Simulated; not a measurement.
# Optical response of a layer of MnSO (model structure)

Wanted: the polarisability per area and the absorbance of a MnSO (model structure) sheet. The cell was made here by substitution or stacking, whether or not such a phase is known.

Program: an electronic-structure code. Level of theory: DFT, PBE, plane-wave PAW, default files, scalar-relativistic, independent-particle optical response without local fields. Results are calculated unless marked as measured.

This is a report of a sequence of runs, with most program output left out.

### 1. Set-up

The cell holds 3 atoms: 1 Mn, 1 S and 1 O. Cell: a = 3.227 Å, b = 3.227 Å, c = 28.085 Å, α = 90.0°, β = 90.0°, γ = 60.0°. The O of the upper face replaced by S in a single layer of MnO2. Vacuum lies along c. The height across the vacuum is the one that the program set for its solve, not the one typed.

### 2. Relaxation

Spectra hang on bond lengths, so the cell is first brought to its minimum.

This step: DFT, PBE, plane-wave PAW, default files, scalar-relativistic, relaxation.

input.yaml

```yaml
crystal:
  lattice:
    - [3.22689228, 0.0, 0.0]
    - [1.61344614, 2.7945707, 0.0]
    - [0.0, 0.0, 17.89689073]
  atoms:
    - { symbol: Mn, position: [0.66666667, 0.66666667, 0.5], spin: 4.0 }
    - { symbol: S, position: [0.0, 0.0, 0.55985891] }
    - { symbol: O, position: [0.33333333, 0.33333333, 0.44014109] }
  periodic: [true, true, false]
magnetization:
  spin_polarized: true
kpoints:
  mp_grid: { grid: [9, 9, 1] }
scf:
  occupations: { method: fermi_dirac, width: 0.05 }
hamiltonian:
  xc: pbe
  pseudopotentials: { kind: paw }
output:
  forces: true
  stress: true
relax:
  f_tol: 0.02
  max_steps: 50
  cell: {}
```

Run with:

```console
> dft run input.yaml --threads 4 --pin off --max-ram 8192MiB --backend cpu --events-out ev --progress --plain --runs-dir out
```

It took 18 s on 4 threads of Intel Xeon 6975P-C (Granite Rapids), shared host; peak memory 0.63 GiB.

With the open boundary the program solves in a cell lengthened to 28.1 Å along the normal; volumes below are of that cell.

Step by step:

| step | energy less that of the first step (eV) | largest force component (eV/Å) | volume (Å³) |
| --- | --- | --- | --- |
| 1 | 0.0000 | 5.3742 | 253.27 |
| 2 | -0.7745 | 2.2792 | 246.31 |
| 3 | -0.9069 | 1.2470 | 241.06 |
| 4 | -0.9675 | 0.4300 | 229.70 |
| 5 | -0.9749 | 0.0621 | 231.77 |
| 6 | -0.9753 | 0.0069 | 231.44 |
| 7* | -0.9707 | 0.0078 | 231.44 |
| 8 | -0.9709 | 0.0007 | 231.10 |
| 9* | -0.9708 | 0.0007 | 231.10 |

Relaxation steps marked * repeat the geometry before them on a plane-wave basis chosen anew for their cell, so energy and pressure can jump there.

The run keeps the 6 symmetry operations that it works with, so distortions that break them were not tested.

| cell as run | before | after | change |
| --- | --- | --- | --- |
| a (Å) | 3.227 | 3.082 | -4.5 % |
| b (Å) | 3.227 | 3.082 | -4.5 % |

The atoms that moved most (Å, along periodic axes as changes of fractional coordinates times the final cell, across vacuum about the mean position):

| atom | dx | dy | dz | length |
| --- | --- | --- | --- | --- |
| Mn1 | 0.000 | 0.000 | -0.205 | 0.205 |
| S2 | 0.000 | 0.000 | 0.182 | 0.182 |
| O3 | 0.000 | 0.000 | 0.023 | 0.023 |

The relaxed structure:

```xyz
3
Lattice="3.0824 0.0000 0.0000 1.5412 2.6695 0.0000 0.0000 0.0000 28.0852" Properties=species:S:1:pos:R:3
Mn    3.0824    1.7796    8.7437
S     0.0000    0.0000   10.2018
O     1.5412    0.8898    7.8998
```

The relaxation ends with a largest force component of 6.9e-4 eV/Å.

### 3. Ground state and bands

First the ground state: is it a metal or has it a gap?

This step: DFT, PBE, plane-wave PAW, default files, scalar-relativistic, ground state.

input.yaml

```yaml
crystal:
  lattice:
    - [3.0824248416, 0.0, 0.0]
    - [1.5412124208, 2.6694582181, 0.0]
    - [0.0, 0.0, 28.0851534859]
  atoms:
    - { symbol: Mn, position: [0.6666666667, 0.6666666667, 0.3113270334], spin: 4.0 }
    - { symbol: S, position: [0.0, 0.0, 0.3632468899] }
    - { symbol: O, position: [0.3333333333, 0.3333333333, 0.2812811376] }
  periodic: [true, true, false]
magnetization:
  spin_polarized: true
kpoints:
  mp_grid: { grid: [10, 10, 1] }
  band_path:
    path:
      - [0.0, 0.0, 0.0]
      - [0.0, -0.5, 0.0]
      - [0.33333333, -0.33333333, 0.0]
      - [0.0, 0.0, 0.0]
    npoints: 20
scf:
  occupations: { method: fermi_dirac, width: 0.05 }
  n_extra_bands: 9
hamiltonian:
  xc: pbe
  pseudopotentials: { kind: paw }
output:
  forces: true
  stress: true
  populations: true
  write_bands: true
```

Run time: 6.8 s. Hardware: 4 threads; peak memory 0.73 GiB.

Numbers from this step:

```
free energy            : -5368.8789 eV
Fermi energy           : -6.061 eV
gap by band count      : 0.3891 eV
magnetization          : 3.001 μB
absolute magnetization : 3.208 μB
site moments           : 2.514, -0.06825, 0.1709 μB
electrons              : 27
symmetry operations    : 6
gap on the path        : 0.3143 eV
```

There is a gap, 0.31 eV on the path, so no carriers' term is needed.

Both spins together. The electronic bands at the labelled points (eV, zero at the Fermi level; v1 is the highest filled band, c1 the lowest empty one):

| point | v4 | v3 | v2 | v1 | c1 | c2 | c3 | c4 |
| --- | --- | --- | --- | --- | --- | --- | --- | --- |
| Γ | -0.33 | -0.33 | -0.18 | -0.18 | 0.56 | 0.56 | 1.52 | 2.46 |
| halfway | -1.55 | -1.45 | -0.64 | -0.57 | 0.69 | 0.83 | 1.44 | 1.74 |
| M | -1.95 | -1.83 | -1.74 | -1.36 | 0.79 | 1.28 | 1.44 | 1.50 |
| halfway | -2.42 | -2.07 | -1.83 | -0.94 | 0.75 | 0.90 | 1.23 | 1.71 |
| K | -2.46 | -1.86 | -1.75 | -1.01 | 0.14 | 1.04 | 1.15 | 1.49 |
| halfway | -1.74 | -1.57 | -1.12 | -0.38 | 0.84 | 1.18 | 1.28 | 1.39 |
| Γ | -0.33 | -0.33 | -0.18 | -0.18 | 0.56 | 0.56 | 1.52 | 2.46 |

### 4. Spectrum

The spectrum is a sum over vertical transitions between filled and empty bands at the fixed density, so many empty bands are needed.

This step: DFT, PBE, plane-wave PAW, default files, scalar-relativistic, independent-particle optical response without local fields.

input.yaml, the sections that differ from step 3:

```yaml
kpoints:
  mp_grid: { grid: [10, 10, 1] }
scf:
  occupations: { method: gaussian, width: 0.02 }
output:
  optics:
    e_range: [0, 10]
    de: 0.05
    sigma: 0.05
    nscf_kmesh: { grid: [18, 18, 1] }
    bands: { spectra_wanted_up_to: 10 }
# crystal, magnetization, hamiltonian: as in step 3
```

Wall time 24 s (4 threads); peak memory 1.2 GiB; 90 s of CPU time.

Read-outs, printed or worked out from the files:

```
magnetization                                         : 3 μB
absolute magnetization                                : 3.207 μB
site moments                                          : 2.513, -0.06840, 0.1710 μB
static polarisability along x                         : 7.491 Å
onset (0.5 % absorbance, or the direct gap if higher) : 0.7407 eV
strongest absorbance peak                             : 3.954 eV
peak absorbance                                       : 16.03 %
least direct gap on the mesh                          : 0.7407 eV
bands summed                                          : 33
spectra valid up to                                   : 14.02 eV
program's estimate of the k-sum error in Im epsilon   : 0.06 %
electrons in the f-sum                                : 11.66
```

The absorbance of the free sheet, E ∥ x or y has structure finer than the step of the table below, so its rows give means over 0.5 eV, whole bins alone (the curve runs from 0 to 10 eV). Peaks (eV: height): 1.50: 9.24, 2.75: 11.7, 3.35: 13.2, 3.65: 11.0, 3.95: 16.0, 4.70: 11.8, 6.25: 6.84.

The absorbance of the free sheet, E ∥ x or y by photon energy; means over each step:

photon energy (eV), absorbance of the free sheet, E ∥ x or y (%) and a bar:
```
      0.5        0.1 
      1.0        2.2 #####
      1.5        7.0 ##################
      2.0        6.5 ################
      2.5        9.3 ########################
      3.0        7.9 ####################
      3.5       10.5 ###########################
      4.0       11.8 ##############################
      4.5       10.6 ###########################
      5.0        8.7 ######################
      5.5        5.1 #############
      6.0        5.9 ###############
      6.5        5.7 ##############
      7.0        4.8 ############
      7.5        3.2 ########
      8.0        2.5 ######
      8.5        2.3 ######
      9.0        4.6 ############
      9.5        8.7 ######################
```

The Im polarisability per area, E ∥ x or y has structure finer than the step of the table below, so its rows give means over 0.25 eV, whole bins alone (the curve runs from 0 to 10 eV). Peaks (eV: height): 1.450: 10.7, 2.700: 7.58, 3.350: 7.17, 3.650: 5.31, 3.950: 7.65.

The Im polarisability per area, E ∥ x or y by photon energy; means over each step:

| photon energy (eV) | Im polarisability per area, E ∥ x or y (Å) |
| --- | --- |
| 0.25 | 0 |
| 0.50 | 0.00117 |
| 0.75 | 2.20 |
| 1.00 | 3.35 |
| 1.25 | 5.26 |
| 1.50 | 9.34 |
| 1.75 | 6.44 |
| 2.00 | 5.56 |
| 2.25 | 4.76 |
| 2.50 | 6.64 |
| 2.75 | 6.89 |
| 3.00 | 3.64 |
| 3.25 | 5.81 |
| 3.50 | 5.16 |
| 3.75 | 4.22 |
| 4.00 | 6.18 |
| 4.25 | 4.57 |
| 4.50 | 3.99 |
| 4.75 | 3.99 |
| 5.00 | 3.02 |
| 5.25 | 2.06 |
| 5.50 | 1.50 |
| 5.75 | 1.49 |
| 6.00 | 1.61 |
| 6.25 | 1.73 |
| 6.50 | 1.51 |
| 6.75 | 1.30 |
| 7.00 | 1.20 |
| 7.25 | 0.705 |
| 7.50 | 0.711 |
| 7.75 | 0.623 |
| 8.00 | 0.507 |
| 8.25 | 0.330 |
| 8.50 | 0.388 |
| 8.75 | 0.735 |
| 9.00 | 0.786 |
| 9.25 | 1.17 |
| 9.50 | 1.73 |
| 9.75 | 1.53 |

Table of Re polarisability per area, E ∥ x or y by photon energy:

| photon energy (eV) | Re polarisability per area, E ∥ x or y (Å) |
| --- | --- |
| 0.0 | 7.49 |
| 0.5 | 8.39 |
| 1.0 | 8.42 |
| 1.5 | 4.31 |
| 2.0 | 2.51 |
| 2.5 | 3.83 |
| 3.0 | 0.449 |
| 3.5 | -0.611 |
| 4.0 | -1.12 |
| 4.5 | -1.03 |
| 5.0 | -1.85 |
| 5.5 | -1.45 |
| 6.0 | -0.696 |
| 6.5 | -1.05 |
| 7.0 | -1.20 |
| 7.5 | -0.350 |
| 8.0 | -0.300 |
| 8.5 | 0.402 |
| 9.0 | 0.657 |
| 9.5 | 0.565 |
| 10.0 | 0.110 |

### 5. What came out

```
gap on the path                                       : 0.314 eV
static polarisability along x                         : 7.49 Å
onset (0.5 % absorbance, or the direct gap if higher) : 0.741 eV
strongest absorbance peak                             : 3.95 eV
peak absorbance                                       : 16.0 %
```

What this shows: At this level (PBE, independent particles) the MnSO sheet has a static in-plane polarisability of 7.49 Å and absorbs 6.2 % of green light at normal incidence. In the base run the highest peak of the absorbance is 16.0 % of normally incident light, at 3.95 eV (E ∥ x, up to 10 eV). Excitons and phonon-assisted transitions are missing, and so are local fields; PBE gaps are as a rule too small, which pulls the onset down and the polarisability up. In the base run ε includes the program's bounded estimate of what the bands above those summed add. The magnetic state comes from one start and need not be the lowest. In the base run the cell is 28.1 Å high, and the in-plane polarisability is (ε − 1) times that height over 4π; a run in another cell uses its own height.

[Logs are printed without paths, hosts, clocks, repeated set-up lines and the standing remarks that a program may print on its own settings, such as how far it seeks lower states.]

[Hosts, paths, dates, database ids (printed as entryN), source tags and the programs' standing remarks are cut or masked in the printed files.]
